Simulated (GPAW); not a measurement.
# Energy-loss spectra of Al2Au at finite momentum

What would EELS show for Al2Au at finite q?

Calculated with GPAW 26.7.0; DFT, PBE, plane-wave PAW (GPAW data sets), scalar-relativistic, RPA, finite momentum transfer.

### Step 1. Starting point

The structure is cubic, space group Fm-3m (No. 225). Conventional cell: a = 6.000 Å, b = 6.000 Å, c = 6.000 Å, α = 90.00°, β = 90.00°, γ = 90.00°. Nearest to Au lie 8 Al at 2.60 Å. Al has 4 Au at 2.60 Å nearest. Farther neighbours are not listed.

Coordinates:

```cif
data_structure
_symmetry_space_group_name_H-M 'P 1'
_symmetry_Int_Tables_number 1
_cell_length_a 4.2426
_cell_length_b 4.2426
_cell_length_c 4.2426
_cell_angle_alpha 60.000
_cell_angle_beta 60.000
_cell_angle_gamma 60.000
_cell_volume 54.00
loop_
_atom_site_label
_atom_site_type_symbol
_atom_site_fract_x
_atom_site_fract_y
_atom_site_fract_z
_atom_site_occupancy
Au1 Au 0.00000 0.00000 0.00000 1
Al2 Al 0.75000 0.75000 0.75000 1
Al3 Al 0.25000 0.25000 0.25000 1
```

### Step 2. Ground state

The self-consistent density comes first; it also tells whether there is a gap, which decides the occupations and the need for a Drude term.

This step: DFT, PBE, plane-wave PAW (GPAW data sets), scalar-relativistic, ground state (GPAW 26.7.0).

gs.py reads:

```python
from ase import Atoms
from ase.dft.bandgap import bandgap
from gpaw import GPAW, PW, FermiDirac

atoms = Atoms(['Au', 'Al', 'Al'],
              cell=[[0.000000000000, 3.000000000000, 3.000000000000],
                    [3.000000000000, 0.000000000000, 3.000000000000],
                    [3.000000000000, 3.000000000000, 0.000000000000]],
              scaled_positions=[[0.000000000000, 0.000000000000, 0.000000000000],
                                [0.750000000000, 0.750000000000, 0.750000000000],
                                [0.250000000000, 0.250000000000, 0.250000000000]],
              pbc=[True, True, True])
atoms.calc = GPAW(mode=PW(500), xc='PBE', kpts={'size': (7, 7, 7), 'gamma': True},
                  occupations=FermiDirac(0.05), maxiter=150, txt='gs.txt')
print('energy (eV)', atoms.get_potential_energy())
print('Fermi level (eV)', atoms.calc.get_fermi_level())
print('valence electrons', atoms.calc.get_number_of_electrons())
print('gap (eV)', bandgap(atoms.calc, output=None)[0])
print('direct gap (eV)', bandgap(atoms.calc, direct=True, output=None)[0])
atoms.calc.write('gs.gpw')
```

Run with:

```bash
$ OMP_NUM_THREADS=1 python gs.py
```

Numbers of over 12 decimals in the logs are rounded to 6 here.

The program printed:

```text
__  _  _
 | _ |_)|_||  |
 |__||  | ||/\| - 26.7.0

Versions:
  Python: 3.12.14
  ASE:    3.29.0
  Numpy:  2.5.5
  Scipy:  1.18.1
  Libxc:  7.0.0

Input parameters:
  mode=PW(ecut=500.0),
  kpts=MonkhorstPack(size=(7, 7, 7), gamma=True),
  maxiter=150,
  occupations=Occupations(name='fermi-dirac', width=0.05, fixmagmom=False),
  xc=XC(name='PBE')

Diagonalizing LCAO Hamiltonian
Converting LCAO to pw mode

[...]
| band index |      eig [eV] | occ [0-2] |
|          0 |        -3.097 |     2.000 |
|          1 |         0.848 |     2.000 |
|          2 |         0.848 |     2.000 |
[...]
|         13 |        13.277 |     0.000 |
|         14 |        13.277 |     0.000 |

No gap
No difference between direct/indirect transitions

--- standard output ---
energy (eV) -11.907823
Fermi level (eV) 7.443664
valence electrons 17.0
gap (eV) 0.0
direct gap (eV) 0.0
[key lines of the parts left out:]
Converged in 9 steps
Free energy:     -11.911905
dipole moment: (-21.268021, -21.268021, -21.268021)  # |e|*Ang
```

Elapsed: 11 s, on 1 thread of Arm Neoverse V1, shared host; peak memory 0.16 GiB.

Numbers from this step:

| Item | Value |
| --- | --- |
| energy | -11.91 eV |
| Fermi energy | 7.444 eV |
| electrons | 17 |

There are states at the Fermi level within the smearing, so the occupations stay smeared.

### Step 3. Bands for the response

At the fixed density, many empty bands are solved on the mesh of the response, since the spectrum sums over them.

This step: DFT, PBE, plane-wave PAW (GPAW data sets), scalar-relativistic, bands at fixed density (GPAW 26.7.0).

nscf.py reads:

```python
from ase.dft.bandgap import bandgap
from gpaw import GPAW, FermiDirac

calc = GPAW('gs.gpw').fixed_density(kpts={'size': (16, 16, 16), 'gamma': True}, nbands=43, convergence={'bands': 37},
                                    occupations=FermiDirac(0.05), txt='nscf.txt')
print('gap (eV)', bandgap(calc, output=None)[0])
print('direct gap (eV)', bandgap(calc, direct=True, output=None)[0])
print('top band over the Fermi level (eV)', min(calc.get_eigenvalues(kpt=k)[36] for k in range(len(calc.get_ibz_k_points()))) - calc.get_fermi_level())
calc.write('full.gpw', mode='all')
```

Run with:

```bash
$ OMP_NUM_THREADS=1 python nscf.py
```

The program printed:

```text
Diagonalizing LCAO Hamiltonian
Converting LCAO to pw mode
convergence criteria:
- Maximum integral of absolute [eigenst]ate change: 4e-08 eV^2 / valence electron
maximum number of iterations: 150

SCF iterations
|iter     |      energy | eigst |  dens |
|iter:   1||             | +3.51 |       |
|iter:   2||             | +2.06 |       |
|iter:   3||             | +1.18 |       |
[...]
|iter:  14||             | -6.50 |       |
|iter:  15||             | -6.99 |       |
|iter:  16||             | -7.44c|       |
SCF steps: 16
  __  _  _
 | _ |_)|_||  |
 |__||  | ||/\| - 26.7.0

Versions:
  Python: 3.12.14
  ASE:    3.29.0
  Numpy:  2.5.5
  Scipy:  1.18.1
  Libxc:  7.0.0

Input parameters:
  mode=PW(ecut=500.0),
  convergence={'bands': 37},
  gpts=array([24, 24, 24]),
  kpts=MonkhorstPack(size=(16, 16, 16), gamma=True),
  maxiter=150,
  nbands=43,
  occupations=Occupations(name='fermi-dirac', width=0.05, fixmagmom=False),
  parallel={},
  xc=XC(name='PBE')

--- standard output ---
gap (eV) 0.0
direct gap (eV) 0.0
top band over the Fermi level (eV) 28.311752
```

The job ended after 4.7 min (1 thread; peak memory 0.34 GiB).

### Step 4. Loss at finite momentum

At finite momentum transfer the loss function −Im 1/ε shows plasmons and single-particle transitions.

This step: DFT, PBE, plane-wave PAW (GPAW data sets), scalar-relativistic, RPA, finite momentum transfer (GPAW 26.7.0).

eels.py reads:

```python
import numpy as np
from gpaw.response.df import DielectricFunction

df = DielectricFunction('full.gpw', frequencies={'type': 'nonlinear', 'domega0': 0.03, 'omega2': 8},
                        ecut=50,
                        eta=0.1,
                        nbands=37,
                        txt='df.txt')
for i, q_c in enumerate([[0.0625000000, 0.0000000000, 0.0000000000], [0.1875000000, 0.0000000000, 0.0000000000], [0.3125000000, 0.0000000000, 0.0000000000], [0.5000000000, 0.0000000000, 0.0000000000], [0.7500000000, 0.0000000000, 0.0000000000], [1.0000000000, 0.0000000000, 0.0000000000]]):
    df.get_eels_spectrum(xc='RPA', q_c=np.array(q_c), filename=f'eels_{i}.csv')
```

Run with:

```bash
$ OMP_NUM_THREADS=1 python eels.py
```

The program printed:

```text
Using integrator: PointIntegrator
NonLinearFrequencyDescriptor(from 0.000 to 43.551 eV, 447 points)
Nonperiodic BCs:  [False False False]
Using integrator: PointIntegrator
NonLinearFrequencyDescriptor(from 0.000 to 43.551 eV, 447 points)
Nonperiodic BCs:  [False False False]
Using integrator: PointIntegrator

Calculating chi0 body with:
    Ground state adapter containing:
    Number of spins: 1
    Number of kpoints: 4096
    Number of irreducible kpoints: 145
    Number of completely occupied states: 6
    Number of partially occupied states: 9

    Linear response parametrization:
    q_c: [0.0625, 0.0, 0.0]
    Number of frequency points: 447
    Planewave cutoff: 50.0
    Number of bands: 37
    Number of planewaves: 55
    Broadening (eta): 0.1

Integrating chi0 body.

Symmetries of q_c:
    Direct symmetries (Uq -> q): 6
    Indirect symmetries (TUq -> q): 0
In total 6 allowed symmetries.

816 groups of equivalent kpoints. 80.078125% reduction.

Integral kind: spectral function
```

Elapsed: 5.6 min, on 1 thread; peak memory 0.32 GiB.

This step gave:

| Property | Result |
| --- | --- |
| centre of weight of the strongest loss peak in the window | 17.44 eV |

The momentum lies along (-0.58, 0.58, 0.58); shown as far as the bands summed reach, 28 eV. The loss function −Im 1/ε(q,E) by energy loss; read off at these points:

```
energy loss (eV)  q = 0.11 Å⁻¹  q = 0.34 Å⁻¹  q = 0.57 Å⁻¹  q = 0.91 Å⁻¹  q = 1.36 Å⁻¹
             0.0             0             0             0             0             0
             1.0        0.0121        0.0211        0.0225        0.0237        0.0221
             2.0        0.0712        0.0692        0.0718        0.0459        0.0822
             3.0        0.0511        0.0499        0.0665         0.128        0.0384
             4.0        0.0748        0.0551        0.0442        0.0428        0.0329
             5.0         0.106        0.0827        0.0724        0.0559        0.0566
             6.0         0.143         0.110         0.107        0.0937        0.0953
             7.0         0.213         0.157         0.136         0.149         0.125
             8.0         0.431         0.339         0.209         0.187         0.143
             9.0         0.426         0.367         0.283         0.188         0.202
            10.0         0.457         0.400         0.295         0.206         0.233
            11.0         0.584         0.516         0.405         0.252         0.269
            12.0         0.641         0.621         0.533         0.344         0.296
            13.0         0.755         0.723         0.651         0.501         0.358
            14.0          1.10          1.02         0.924         0.585         0.442
            15.0          1.27          1.24          1.12         0.864         0.483
            16.0          1.88          1.81          1.60          1.17         0.600
            16.7          2.09          1.99          1.90          1.32         0.648
            17.0          2.04          2.03          1.97          1.36         0.663
            17.2          2.03          2.17          2.03          1.36         0.675
            17.6          1.80          1.96          1.89          1.46         0.669
            18.0          1.71          1.87          1.74          1.42         0.762
            19.0          1.57          1.57          1.55          1.42         0.782
            20.0          1.36          1.26          1.22          1.22         0.843
            21.0          1.26          1.15          1.08         0.999         0.827
            22.0         0.948         0.937         0.936         0.959         0.847
            23.0         0.835         0.811         0.780         0.870         0.781
            24.0         0.826         0.842         0.827         0.889         0.969
            25.0         0.705         0.739         0.816         0.881         0.913
            26.0         0.679         0.687         0.783         0.861         0.851
            27.0         0.531         0.568         0.637         0.677         0.730
            28.0         0.458         0.475         0.545         0.621         0.616
```

The loss function −Im 1/ε(q,E) (q = 0.11 Å⁻¹) has its highest peak at 16.7 eV.

### Step 5. Outcome

```
centre of weight of the strongest loss peak in the window (loss at finite momentum, q = 0.11 per Å) : 17.4 eV
```

What this shows: At q = 0.11 Å⁻¹ the loss function has distinct maxima near 8.3 eV, 15.9 eV, 16.7 eV and 19.3 eV. Loss at finite momentum: the centre of weight of the main loss peak, taken over the points above half height, moves from 17.4 eV at q = 0.11 Å⁻¹ to 17.6 eV at 0.57 Å⁻¹. Heights and fine structure depend on the k-mesh and the broadening typed. Spin-orbit coupling is left out although heavy atoms are present. The window ends at 28 eV, and stronger loss can lie above it. 

[Machine, clock and banner lines and Python warnings are left out of the logs.]

[Logs are printed without paths, hosts, clocks, repeated set-up lines and the standing remarks that a program may print on its own settings, such as how far it seeks lower states.]

[Hosts, paths, dates, database ids (printed as entryN), source tags and the programs' standing remarks are cut or masked in the printed files.]
